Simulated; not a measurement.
# Tc of AlCo (Pm-3m) from its phonons, part 2 of 2

What Tc do the phonons of AlCo (Pm-3m) give, and how does it depend on μ*? The cell shown first is a relaxed one, from steps not shown here.

DFT PBE, scalar-relativistic, plane waves, PAW; PAW set soft_1.

So far, log mean phonon energy ħω_log (meV): step 2 (electron–phonon run: q 3×3×3, k 9×9×9, scattering 16×16×16) 25.4; step 3 (k-mesh 12×12×12, scattering mesh 20×20×20, q mesh 4×4×4) 24.8.

**4. Coupling and resistivity: q 4×4×4, k 20×20×20, scattering 24×24×24**

The next rung changes the k mesh of the density and its response; the scattering mesh, which samples the Fermi surface.

The input, input.yaml:

```yaml
crystal:
  lattice:
    - [2.8514544588, 0.0, 0.0]
    - [0.0, 2.8514544588, 0.0]
    - [0.0, 0.0, 2.8514544588]
  atoms:
    - { symbol: Al, position: [0.0, 0.0, 0.0] }
    - { symbol: Co, position: [0.5, 0.5, 0.5] }
kpoints:
  mp_grid: { grid: [20, 20, 20] }
hamiltonian:
  xc: pbe
  pseudopotentials: { kind: paw, paw: { folder: soft_1 } }
scf:
  occupations: { method: methfessel_paxton, width: 0.2 }
output:
  eigenvalues: true
phonons:
  method: dfpt
  qmesh: [4, 4, 4]
  temperatures: { t_max: 1000, t_step: 50 }
  qpath:
    path:
      - [[0.0, 0.0, 0.0], [0.0, 0.5, 0.0], [0.5, 0.5, 0.0], [0.0, 0.0, 0.0], [0.5, 0.5, 0.5], [0.0, 0.5, 0.0]]
      - [[0.5, 0.5, 0.5], [0.5, 0.5, 0.0]]
    npoints: 6
  electrical_resistivity:
    mesh: [24, 24, 24]
    temperatures: [20.0, 50.0, 80.0, 100.0, 150.0, 200.0, 273.0, 300.0, 400.0, 500.0, 600.0, 800.0]
  superconductivity: { mesh: [24, 24, 24] }
```

On the command line:

```sh
> dft run input.yaml --threads 16 --pin off --max-ram 92160MiB --backend cuda --events-out ev --progress --plain --runs-dir out --max-vram 78GiB
```

Numbers of over 12 decimals in the logs are rounded to 6 here.

Log:

```text
[...]
Crystal: 2 atoms, lattice volume = 23.185 Å³
Basis set: ecut = 420 eV, 461 PW (Γ), exchange–correlation on 40×40×40 points (8 copies of the dense FFT grid, shifted against one another)
Bands: 14, of which v1, the nominal top of the filled ones, is band 10 counted from 1 (9 counted from 0)
Symmetry: 48 space group operations
k-points: 286 of 8000
[...]
SCF iter   1: F=—  HF=-5665.082105 eV  |F-HF|=—  |Δ(HF+E_count)|=         —  Δρ=8.94e-2  dr2=1.52e0  ethr=3.10e-3  ⟨swp⟩=4.0  Hψ=18245  notcnv=0
[...]
SCF iter   2: F=—  HF=-5665.072498 eV  |F-HF|=—  |Δ(HF+E_count)|=   9.61e-3  S|Δr|=    0.00e0  Δρ=8.49e-2  dr2=1.44e0  ethr=3.10e-3  ⟨swp⟩=1.4  Hψ=6462  notcnv=0
[...]
SCF iter   9: F=-5664.843904 eV  HF=-5664.843904 eV  |F-HF|=9.09e-13  |Δ(HF+E_count)|=  2.00e-10  S|Δr|=    0.00e0  Δρ=6.11e-8  dr2=8.43e-13  ethr=1.00e-12  ⟨swp⟩=3.7  Hψ=18171  notcnv=0
SCF 1 converged in 9 iterations: F = -5664.843904 eV  dr2 = 8.43e-13
[...]
SCF iter   2: F=-5664.843904 eV  HF=-5664.843904 eV  |F-HF|=2.73e-12  |Δ(HF+E_count)|=   1.14e-9  S|Δr|=    0.00e0  Δρ=2.14e-7  dr2=6.12e-12  ethr=1.00e-12  ⟨swp⟩=2.9  Hψ=18762  notcnv=0
SCF 2 converged in 2 iterations: F = -5664.843904 eV  dr2 = 6.12e-12
[...]
SCF 3 converged in 9 iterations: F = -5664.843904 eV  dr2 = 8.63e-13
[...]
SCF converged after 9 iterations
[...]
vibrations of 64 cells: unjudged by the run; compare a larger repeat
[...]
--- Superconductivity: potentials and phonons of a 4×4×4 supercell ---
           mesh         λ    ħω_log (meV)  μ* declared at (meV)
       24×24×24    0.0661          24.799               29.745
       12×12×12    0.0697          25.739               29.945
          6×6×6    0.0997          27.625               30.615
  λ by the species' shares of the modes' patterns: Al 0.0203, Co 0.0459
[...]
0.08          -             -    none_found    none_found    none_found    none_found     none_found
      0.10          -             -    none_found    none_found    none_found    none_found     none_found
      0.12          -             -    none_found    none_found    none_found    none_found     none_found
      0.13          -             -    none_found    none_found    none_found    none_found     none_found
      0.14          -             -    none_found    none_found    none_found    none_found     none_found
      0.16          -             -    none_found    none_found    none_found    none_found     none_found
      0.20          -             -    none_found    none_found    none_found    none_found     none_found
  none_found: no transition down to 0.1 K
[...]
vibrations of 64 cells: unjudged by the run; compare a larger repeat
[...]
```

Wall time 33 s (1 × NVIDIA GB200 with 16 threads of Arm Neoverse V2, shared host); peak memory 3.1 GiB; 4.1 min of CPU time.

Numbers from this step:

```
zero point energy                                 : 0.09964 eV/cell
highest frequency, solved or plainly interpolated : 402.9 cm⁻¹
resistivity at 300 K                              : 4.425 μΩ cm
coupling constant λ                               : 0.06615
density of states at the Fermi level              : 0.3466 states/eV a spin and cell
log mean phonon energy ħω_log                     : 24.8 meV
transport coupling constant λ_tr                  : 0.06265, 0.06265, 0.06265 (xx, yy, zz)
Drude plasma energy                               : 3.812, 3.812, 3.812 eV (xx, yy, zz)
resistivity times mean free path                  : 17.83, 17.83, 17.83 × 10⁻¹⁶ Ω m² (xx, yy, zz)
second-moment phonon energy ħω₂                   : 29.75 meV
coupling λ by branch                              : 0.0133, 0.0127, 0.0244, 0.0017, 0.00272, 0.0113 (branches by rank of frequency)
```

Transition temperatures:

```
  μ*
0.08
 0.1
0.12
0.13
0.14
0.16
 0.2
```

The Eliashberg function α²F has structure finer than the step of the table below, so its rows give means over 2 meV, whole bins alone (the curve runs from 0.195 to 49.8 meV). Peaks (meV: height): α²F 26.0: 0.0643, 27.2: 0.194, 47.1: 0.0493; α²F tr 24.8: 0.0569, 27.2: 0.110, 28.7: 0.154, 47.1: 0.0661.

Table of Eliashberg function α²F by phonon energy; means over each step:

```
phonon energy (meV)      α²F   α²F tr
                  2   8.8e-5   1.7e-6
                  4   9.9e-4   1.1e-4
                  6  0.00204   3.8e-4
                  8  0.00281   8.0e-4
                 10  0.00364  0.00145
                 12  0.00478  0.00242
                 14  0.00644  0.00404
                 16  0.00716  0.00575
                 18  0.00643  0.00707
                 20  0.00698   0.0105
                 22   0.0132   0.0179
                 24   0.0409   0.0376
                 26   0.0642   0.0455
                 28    0.121    0.105
                 30  0.00481   0.0178
                 32   1.6e-5   6.3e-5
                 34   3.6e-4   2.8e-4
                 36  0.00539  0.00840
                 38  0.00699   0.0117
                 40   0.0137   0.0164
                 42   0.0362   0.0298
                 44   0.0358   0.0359
                 46   0.0381   0.0491
                 48   0.0304   0.0592
```

The Eliashberg function α²F has structure finer than the step of the table below, so its rows give means over 2 meV, whole bins alone (the curve runs from 0.195 to 49.8 meV). Peaks (meV: height): α²F 26.0: 0.0643, 27.2: 0.194, 47.1: 0.0493; Al 27.2: 0.0112, 42.8: 0.0396, 47.1: 0.0434; Co 27.2: 0.182.

Table of Eliashberg function α²F by phonon energy; means over each step:

```
phonon energy (meV)      α²F       Al       Co
                  2   8.8e-5   2.7e-5   6.1e-5
                  4   9.9e-4   3.1e-4   6.7e-4
                  6  0.00204   6.1e-4  0.00142
                  8  0.00281   8.2e-4  0.00198
                 10  0.00364  0.00104  0.00256
                 12  0.00478  0.00133  0.00343
                 14  0.00644  0.00171  0.00471
                 16  0.00716  0.00181  0.00536
                 18  0.00643  0.00148  0.00492
                 20  0.00698  0.00145  0.00554
                 22   0.0132  0.00250   0.0107
                 24   0.0409  0.00672   0.0341
                 26   0.0642  0.00651   0.0577
                 28    0.121  0.00503    0.116
                 30  0.00481   2.2e-4  0.00462
                 32   1.6e-5        0   1.6e-5
                 34   3.6e-4   3.5e-4   8.5e-7
                 36  0.00539  0.00508   3.0e-4
                 38  0.00699  0.00608   8.5e-4
                 40   0.0137   0.0109  0.00282
                 42   0.0362   0.0289  0.00733
                 44   0.0358   0.0295  0.00628
                 46   0.0381   0.0327  0.00528
                 48   0.0304   0.0281  0.00222
```

**5. Outcome**

| Item | Value |
| --- | --- |
| meshes | q 4×4×4, k 20×20×20, scattering 24×24×24 |
| coupling constant λ | 0.0662 |
| log mean phonon energy ħω_log | 24.8 meV |

In the last run (PBE, q 4×4×4, k 20×20×20, scattering 24×24×24), with λ = 0.066 and ħω_log = 24.8 meV, Tc at μ* = 0.13 is under 1 mK by the formulas. In that run Allen and Dynes's formula gives no transition above 0.05 K at μ* = 0.10 or more. By the run's own test λ is not converged in the fine mesh: it moves by 5 % between the two finest. The run's transport test calls it not converged in the mesh; ρ(300 K) moves by 41 % in the component that moves most. The runs are not spin-polarised; where the real material orders magnetically, these values do not describe it. Over the runs, λ takes the values 0.0658, 0.0651 and 0.0662, in the order shown. μ* is a typed number, phonons are harmonic, and spin fluctuations are left out; with λ this near or under μ*(1 + 0.62 λ), the formulas give Tc only to its order of magnitude, or none.

[Logs are printed without paths, hosts, clocks, repeated set-up lines and the standing remarks that a program may print on its own settings, such as how far it seeks lower states.]

[Hosts, paths, dates, database ids (printed as entryN), source tags and the programs' standing remarks are cut or masked in the printed files.]
